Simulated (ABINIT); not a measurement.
# Quasiparticle gap of AlP (F-43m) in ABINIT, part 3 of 3

Wanted: ground state, empty states, screening and self-energy for AlP (F-43m).

ABINIT 10.8.3; LDA and many-body steps on it, plane waves. Known limits of the many-body steps: not at the basis limit.

So far. Step 4 (Empty states on the mesh, 6×6×6 mesh, 236 bands): On this mesh the gap is 1.463 eV. Step 5 (Screening, 6×6×6 mesh, 228 bands, screening to 244.9 eV): Local fields lower ε∞ by 13 %.

## Step 6: Self-energy, 6×6×6 mesh, 228 bands, screening to 244.9 eV

The self-energy is evaluated for the states that the input lists, and the levels follow from it, in one-shot runs by the linearised quasiparticle equation.

This step: G0W0 on LDA, plane waves, norm-conserving pseudopotentials.

The input, run.abi:

```
acell 3*1.0 Angstrom
rprim 
  -0.000000000000 2.736483713000 2.736483713000
  2.736483713000 -0.000000000000 2.736483713000
  2.736483713000 2.736483713000 -0.000000000000
ntypat 2
znucl 13 15
natom 2
typat 1 2
xred 
  0.000000000000 0.000000000000 0.000000000000
  0.750000000000 0.750000000000 0.750000000000
pp_dirpath "pseudos"
pseudos "Al.upf, P.upf"
ecut 18
ngkpt 6 6 6
nshiftk 1
shiftk 0 0 0
kptopt 1
chksymbreak 0
istwfk *1
occopt 1
irdwfk 1
optdriver 4
nband 228
gwcalctyp 0
ecutsigx 18
symsigma 1
nkptgw 16
kptgw 
  0.0000000000 0.0000000000 0.0000000000
  0.1666666667 0.0000000000 0.0000000000
  0.3333333333 0.0000000000 0.0000000000
  0.5000000000 0.0000000000 0.0000000000
  0.1666666667 0.1666666667 0.0000000000
  0.3333333333 0.1666666667 0.0000000000
  0.5000000000 0.1666666667 0.0000000000
  -0.3333333333 0.1666666667 0.0000000000
  -0.1666666667 0.1666666667 0.0000000000
  0.3333333333 0.3333333333 0.0000000000
  0.5000000000 0.3333333333 0.0000000000
  -0.3333333333 0.3333333333 0.0000000000
  0.5000000000 0.5000000000 0.0000000000
  0.5000000000 0.3333333333 0.1666666667
  -0.3333333333 0.3333333333 0.1666666667
  -0.3333333333 0.5000000000 0.1666666667
bdgw 
  1 8
  1 8
  1 8
  1 8
  1 8
  1 8
  1 8
  1 8
  1 8
  1 8
  1 8
  1 8
  1 8
  1 8
  1 8
  1 8
ecuteps 9
irdscr 1
ppmodel 1
indata_prefix "in"
outdata_prefix "out"
tmpdata_prefix "tmp"
```

Started as:

```
OMP_NUM_THREADS=1 mpirun -n 4 abinit run.abi > log
```

Numbers of over 12 decimals in the logs are rounded to 6 here.

What it wrote:

```text
.Version 10.8.3 of ABINIT. v10.8.2 released Aug 2026.

 Symmetries : space group F-4 3 m (#216); Bravais cF (face-center cubic)
[... echo of the input left out ...]
== DATASET  1 ==================================================================
-   mpi_nproc: 4, omp_nthreads: 1 (-1 if OMP is not activated)

--- !DatasetInfo
iteration_state: {dtset: 1, }
dimensions: {natom: 2, nkpt: 16, mband: 228, nsppol: 1, nspinor: 1, nspden: 1, mpw: 1018, }
cutoff_energies: {ecut:  18.0, pawecutdg:  -1.0, }
electrons: {nelect:   8.00000000E+00, charge:   0.00000000E+00, occopt:   1.00000000E+00, tsmear:   1.00000000E-02, }

 SIGMA: Calculation of the GW corrections

 Based on a program developped by R.W. Godby, V. Olevano, G. Onida, and L. Reining.
 Incorporated in ABINIT by V. Olevano, G.-M. Rignanese, and M. Torrent.
.Using double precision arithmetic ; gwpc =  8

[... cell and pseudopotentials left out ...]
--------------------------------------------------------------------------------

 ==== K-mesh for the wavefunctions ====
 Number of points in the irreducible wedge :    16
[... list of points left out ...]
 Together with 24 symmetry operations and time-reversal symmetry
 yields   216 points in the full Brillouin Zone.

 ==== Q-mesh for screening function ====
 Number of points in the irreducible wedge :    16
[... list of points left out ...]
 Together with 24 symmetry operations and time-reversal symmetry
 yields   216 points in the full Brillouin Zone.

 vcoul_init : cutoff-mode = AUXILIARY_FUNCTION
 q-points for optical limit:   1
     1)      0.000010    0.000020    0.000030
 setmesh: FFT mesh size selected  =    27x   27x   27
          total number of points  =        19683

 Number of electrons calculated from density =    8.0000; Expected =    8.0000
 average of density, n =  0.028926
 r_s =    2.0209
 omega_plasma =   16.4058 [eV]

 === KS Band Gaps ===
  >>>> For spin  1
   Minimum direct gap =   3.0274 [eV], located at k-point      :   0.0000  0.0000  0.0000
   Fundamental gap    =   1.4634 [eV], Top of valence bands at :   0.0000  0.0000  0.0000
                                       Bottom of conduction at :   0.5000  0.5000  0.0000
 SIGMA fundamental parameters:
 PLASMON POLE MODEL  1
 number of plane-waves for SigmaX                  965
 number of plane-waves for SigmaC and W            339
 number of plane-waves for wavefunctions           965
 number of bands                                   228
 number of independent spin polarizations            1
 number of spinorial components                      1
 number of k-points in IBZ                          16
 number of q-points in IBZ                          16
 number of symmetry operations                      24
 number of k-points in BZ                          216
 number of q-points in BZ                          216
 number of frequencies for dSigma/dE                 9
 frequency step for dSigma/dE [eV]                0.25
 number of omega for Sigma on real axis              0
 max omega for Sigma on real axis  [eV]           0.00
 zcut for avoiding poles [eV]                     0.10

 EPSILON^-1 parameters (SCR file):
 dimension of the eps^-1 matrix on file            339
 dimension of the eps^-1 matrix used               339
 number of plane-waves for wavefunctions           965
 number of bands                                   228
 number of q-points in IBZ                          16
 number of frequencies                               2
 number of real frequencies                          1
 number of imag frequencies                          1

 matrix elements of self-energy operator (all in [eV])

 Perturbative Calculation

--- !SelfEnergy_ee
iteration_state: {dtset: 1, }
kpoint     : [   0.000,    0.000,    0.000, ]
spin       : 1
KS_gap     :    3.027
QP_gap     :    3.994
Delta_QP_KS:    0.967
data: !SigmaeeData |
     Band     E0 <VxcDFT>   SigX SigC(E0)      Z dSigC/dE  Sig(E)    E-E0       E
        1  -7.446 -11.055 -18.444   7.178   0.586  -0.707 -11.178  -0.123  -7.570
        2   4.028 -11.779 -13.985   1.074   0.762  -0.312 -12.642  -0.862   3.165
        3   4.028 -11.779 -13.985   1.074   0.762  -0.312 -12.642  -0.862   3.165
        4   4.028 -11.779 -13.985   1.074   0.762  -0.312 -12.642  -0.862   3.165
        5   7.055 -10.165  -5.781  -4.249   0.776  -0.289 -10.061   0.104   7.159
        6   8.493  -9.567  -4.979  -4.363   0.773  -0.293  -9.393   0.174   8.667
        7   8.493  -9.567  -4.979  -4.363   0.773  -0.293  -9.393   0.174   8.667
        8   8.493  -9.567  -4.979  -4.363   0.773  -0.293  -9.393   0.174   8.667

--- !SelfEnergy_ee
iteration_state: {dtset: 1, }
kpoint     : [   0.167,    0.000,    0.000, ]
spin       : 1
KS_gap     :    3.677
QP_gap     :    4.676
Delta_QP_KS:    1.000
data: !SigmaeeData |
     Band     E0 <VxcDFT>   SigX SigC(E0)      Z dSigC/dE  Sig(E)    E-E0       E
        1  -7.144 -11.133 -18.404   6.952   0.580  -0.725 -11.318  -0.185  -7.330
        2   2.128 -11.035 -13.788   1.638   0.753  -0.328 -11.874  -0.839   1.289
[...]
--- !SelfEnergy_ee
iteration_state: {dtset: 1, }
kpoint     : [   0.333,    0.000,    0.000, ]
spin       : 1
KS_gap     :    3.484
QP_gap     :    4.511
Delta_QP_KS:    1.027
data: !SigmaeeData |
     Band     E0 <VxcDFT>   SigX SigC(E0)      Z dSigC/dE  Sig(E)    E-E0       E
[...]
--- !SelfEnergy_ee
iteration_state: {dtset: 1, }
kpoint     : [   0.500,    0.000,    0.000, ]
spin       : 1
KS_gap     :    3.394
QP_gap     :    4.430
Delta_QP_KS:    1.036
data: !SigmaeeData |
     Band     E0 <VxcDFT>   SigX SigC(E0)      Z dSigC/dE  Sig(E)    E-E0       E
[...]
--- !SelfEnergy_ee
iteration_state: {dtset: 1, }
kpoint     : [   0.167,    0.167,    0.000, ]
spin       : 1
KS_gap     :    4.221
QP_gap     :    5.242
Delta_QP_KS:    1.021
data: !SigmaeeData |
     Band     E0 <VxcDFT>   SigX SigC(E0)      Z dSigC/dE  Sig(E)    E-E0       E
[...]
--- !SelfEnergy_ee
iteration_state: {dtset: 1, }
kpoint     : [   0.333,    0.167,    0.000, ]
spin       : 1
KS_gap     :    4.450
QP_gap     :    5.469
Delta_QP_KS:    1.018
data: !SigmaeeData |
     Band     E0 <VxcDFT>   SigX SigC(E0)      Z dSigC/dE  Sig(E)    E-E0       E
[...]
--- !SelfEnergy_ee
iteration_state: {dtset: 1, }
kpoint     : [   0.500,    0.167,    0.000, ]
spin       : 1
KS_gap     :    4.389
QP_gap     :    5.435
Delta_QP_KS:    1.046
data: !SigmaeeData |
     Band     E0 <VxcDFT>   SigX SigC(E0)      Z dSigC/dE  Sig(E)    E-E0       E
[...]
--- !SelfEnergy_ee
iteration_state: {dtset: 1, }
kpoint     : [  -0.333,    0.167,    0.000, ]
spin       : 1
KS_gap     :    4.425
QP_gap     :    5.474
Delta_QP_KS:    1.048
data: !SigmaeeData |
     Band     E0 <VxcDFT>   SigX SigC(E0)      Z dSigC/dE  Sig(E)    E-E0       E
[...]
--- !SelfEnergy_ee
iteration_state: {dtset: 1, }
kpoint     : [  -0.167,    0.167,    0.000, ]
spin       : 1
KS_gap     :    4.492
QP_gap     :    5.528
Delta_QP_KS:    1.036
data: !SigmaeeData |
     Band     E0 <VxcDFT>   SigX SigC(E0)      Z dSigC/dE  Sig(E)    E-E0       E
[...]
--- !SelfEnergy_ee
iteration_state: {dtset: 1, }
kpoint     : [   0.333,    0.333,    0.000, ]
spin       : 1
KS_gap     :    3.828
QP_gap     :    4.854
Delta_QP_KS:    1.027
data: !SigmaeeData |
     Band     E0 <VxcDFT>   SigX SigC(E0)      Z dSigC/dE  Sig(E)    E-E0       E
[...]
--- !SelfEnergy_ee
iteration_state: {dtset: 1, }
kpoint     : [   0.500,    0.333,    0.000, ]
spin       : 1
KS_gap     :    4.006
QP_gap     :    5.052
Delta_QP_KS:    1.045
data: !SigmaeeData |
     Band     E0 <VxcDFT>   SigX SigC(E0)      Z dSigC/dE  Sig(E)    E-E0       E
[...]
--- !SelfEnergy_ee
iteration_state: {dtset: 1, }
kpoint     : [  -0.333,    0.333,    0.000, ]
spin       : 1
KS_gap     :    4.178
QP_gap     :    5.238
Delta_QP_KS:    1.060
data: !SigmaeeData |
     Band     E0 <VxcDFT>   SigX SigC(E0)      Z dSigC/dE  Sig(E)    E-E0       E
[...]
--- !SelfEnergy_ee
iteration_state: {dtset: 1, }
kpoint     : [   0.500,    0.500,    0.000, ]
spin       : 1
KS_gap     :    3.568
QP_gap     :    4.604
Delta_QP_KS:    1.035
data: !SigmaeeData |
     Band     E0 <VxcDFT>   SigX SigC(E0)      Z dSigC/dE  Sig(E)    E-E0       E
[...]
--- !SelfEnergy_ee
iteration_state: {dtset: 1, }
kpoint     : [   0.500,    0.333,    0.167, ]
spin       : 1
KS_gap     :    5.345
QP_gap     :    6.324
Delta_QP_KS:    0.978
data: !SigmaeeData |
     Band     E0 <VxcDFT>   SigX SigC(E0)      Z dSigC/dE  Sig(E)    E-E0       E
[...]
--- !SelfEnergy_ee
iteration_state: {dtset: 1, }
kpoint     : [  -0.333,    0.333,    0.167, ]
spin       : 1
KS_gap     :    5.938
QP_gap     :    6.921
Delta_QP_KS:    0.983
data: !SigmaeeData |
     Band     E0 <VxcDFT>   SigX SigC(E0)      Z dSigC/dE  Sig(E)    E-E0       E
[...]
--- !SelfEnergy_ee
iteration_state: {dtset: 1, }
kpoint     : [  -0.333,    0.500,    0.167, ]
spin       : 1
KS_gap     :    5.892
QP_gap     :    6.846
Delta_QP_KS:    0.954
data: !SigmaeeData |
     Band     E0 <VxcDFT>   SigX SigC(E0)      Z dSigC/dE  Sig(E)    E-E0       E
[...]
4   1.347 -10.319 -13.362   1.910   0.751  -0.331 -11.170  -0.851   0.496
        5   7.239  -9.192  -5.035  -4.025   0.781  -0.280  -9.089   0.103   7.342
        6   8.214  -9.669  -5.162  -4.265   0.777  -0.288  -9.481   0.188   8.403
        7  11.528  -9.549  -3.989  -5.388   0.749  -0.336  -9.420   0.129  11.657
        8  11.877 -10.227  -4.640  -5.336   0.752  -0.330 -10.039   0.188  12.065

 New Fermi energy :        1.614284E-01 Ha ,    4.392691E+00 eV
 New Exchange energy :    -2.218684E+00 Ha ,   -6.037347E+01 eV

 === QP Band Gaps ===
  >>>> For spin  1
   Minimum direct gap =   3.9942 [eV], located at k-point      :   0.0000  0.0000  0.0000
   Fundamental gap    =   2.4553 [eV], Top of valence bands at :   0.0000  0.0000  0.0000
                                       Bottom of conduction at :   0.5000  0.5000  0.0000

== END DATASET(S) ==============================================================
================================================================================

 -outvars: echo values of variables after computation  --------
           etotal      0.0000000000E+00
            nband         228
             nkpt          16
          spgroup         216
 [... the other variables as echoed above ...]

 Calculation completed.
```

It took 51 min on 4 MPI ranks of Arm Neoverse V1, shared host; peak memory 1.6 GiB; 3.4 h of CPU time.

Numbers from this step:

| Property | Result |
| --- | --- |
| G0W0 gap on the mesh | 2.455 eV |
| starting gap on the mesh | 1.463 eV |
| k of the valence top | 0, 0, 0 |
| k of the conduction bottom | 0.5, 0.5, 0 |
| Z at the valence top | 0.762 |
| Z at the conduction bottom | 0.791 |
| least direct G0W0 gap on the computed points | 3.994 eV |

The gap on the mesh goes from 1.46 eV to 2.46 eV, a correction of +0.99 eV.

Limits: finite bands, cutoff and mesh. v1 is the top filled band, c1 the lowest empty one. Levels before and after the correction, in eV, zero at the valence-band top of each column:

|  | conduction bottom | valence top |
| --- | --- | --- |
| Kohn-Sham | 1.46 | 0.00 |
| G0W0 | 2.46 | 0.00 |

|  | level | energy (eV) |
| --- | --- | --- |
| Kohn-Sham | Γ v3-v1 | 0.000 |
| Kohn-Sham | Γ c1 | 3.027 |
| Kohn-Sham | Γ c2-c3 | 4.465 |
| Kohn-Sham | (0.5 0.5 0) v3 | -5.332 |
| Kohn-Sham | (0.5 0.5 0) v2-v1 | -2.105 |
| Kohn-Sham | (0.5 0.5 0) c1 | 1.463 |
| Kohn-Sham | (0.5 0.5 0) c2 | 2.339 |
| Kohn-Sham | (0.5 0.5 0) c3 | 10.818 |
| G0W0 | Γ v3-v1 | 0.000 |
| G0W0 | Γ c1 | 3.994 |
| G0W0 | Γ c2-c3 | 5.502 |
| G0W0 | (0.5 0.5 0) v3 | -5.340 |
| G0W0 | (0.5 0.5 0) v2-v1 | -2.148 |
| G0W0 | (0.5 0.5 0) c1 | 2.455 |
| G0W0 | (0.5 0.5 0) c2 | 3.402 |
| G0W0 | (0.5 0.5 0) c3 | 11.602 |

## Step 7: Where the time went

Times are wall times on 4 MPI ranks of Arm Neoverse V1, shared host, good to a factor of about two.

| step | time | share | memory (GiB) |
| --- | --- | --- | --- |
| ground state | 3.3 s | 0 % | 0.24 |
| bands along the symmetry lines | 4.5 s | 0 % | 0.23 |
| empty states on the mesh | 7.6 s | 0 % | 0.44 |
| screening | 2.6 min | 5 % | 1.3 |
| self-energy | 51 min | 95 % | 1.6 |

## Step 8: Results

```
LDA gap              : 1.46 eV, indirect
G0W0 gap on the mesh : 2.46 eV
GW settings          : 6×6×6 mesh, 228 bands, screening to 244.9 eV, Godby-Needs plasmon pole
known limits         : not at the basis limit
```

G0W0 moves the gap on the mesh from 1.46 eV to 2.46 eV (+0.99 eV), with Z of 0.76 and 0.79 at the edges. Local fields lower the RPA ε∞ on this mesh from 10.14 to 8.84. The dearest step here is «self-energy». Bands and cutoff are finite, so the gap is not at the basis limit. The miss can reach some tenths of an eV and take either sign; the mesh is an error of its own.

[Paths, hosts, dates, memory and timing lines, banners, echoed tables and standing remarks are left out of the program output.]

[Logs are printed without paths, hosts, clocks, repeated set-up lines and the standing remarks that a program may print on its own settings, such as how far it seeks lower states.]

[Runs of the session that timed out or met a known fault of the program may be left out.]

[Hosts, paths, dates, database ids (printed as entryN), source tags and the programs' standing remarks are cut or masked in the printed files.]

[G0W0 gaps are taken among the corrected bands and points alone; a level outside them can change the order at an edge.]

[Where the unnamed code stands beside ABINIT at settings called matched, ABINIT's density can come from a denser mesh and the files from another edition; pairs whose starting gaps differed by over 0.03 eV were left out, so agreement reads better than it is.]
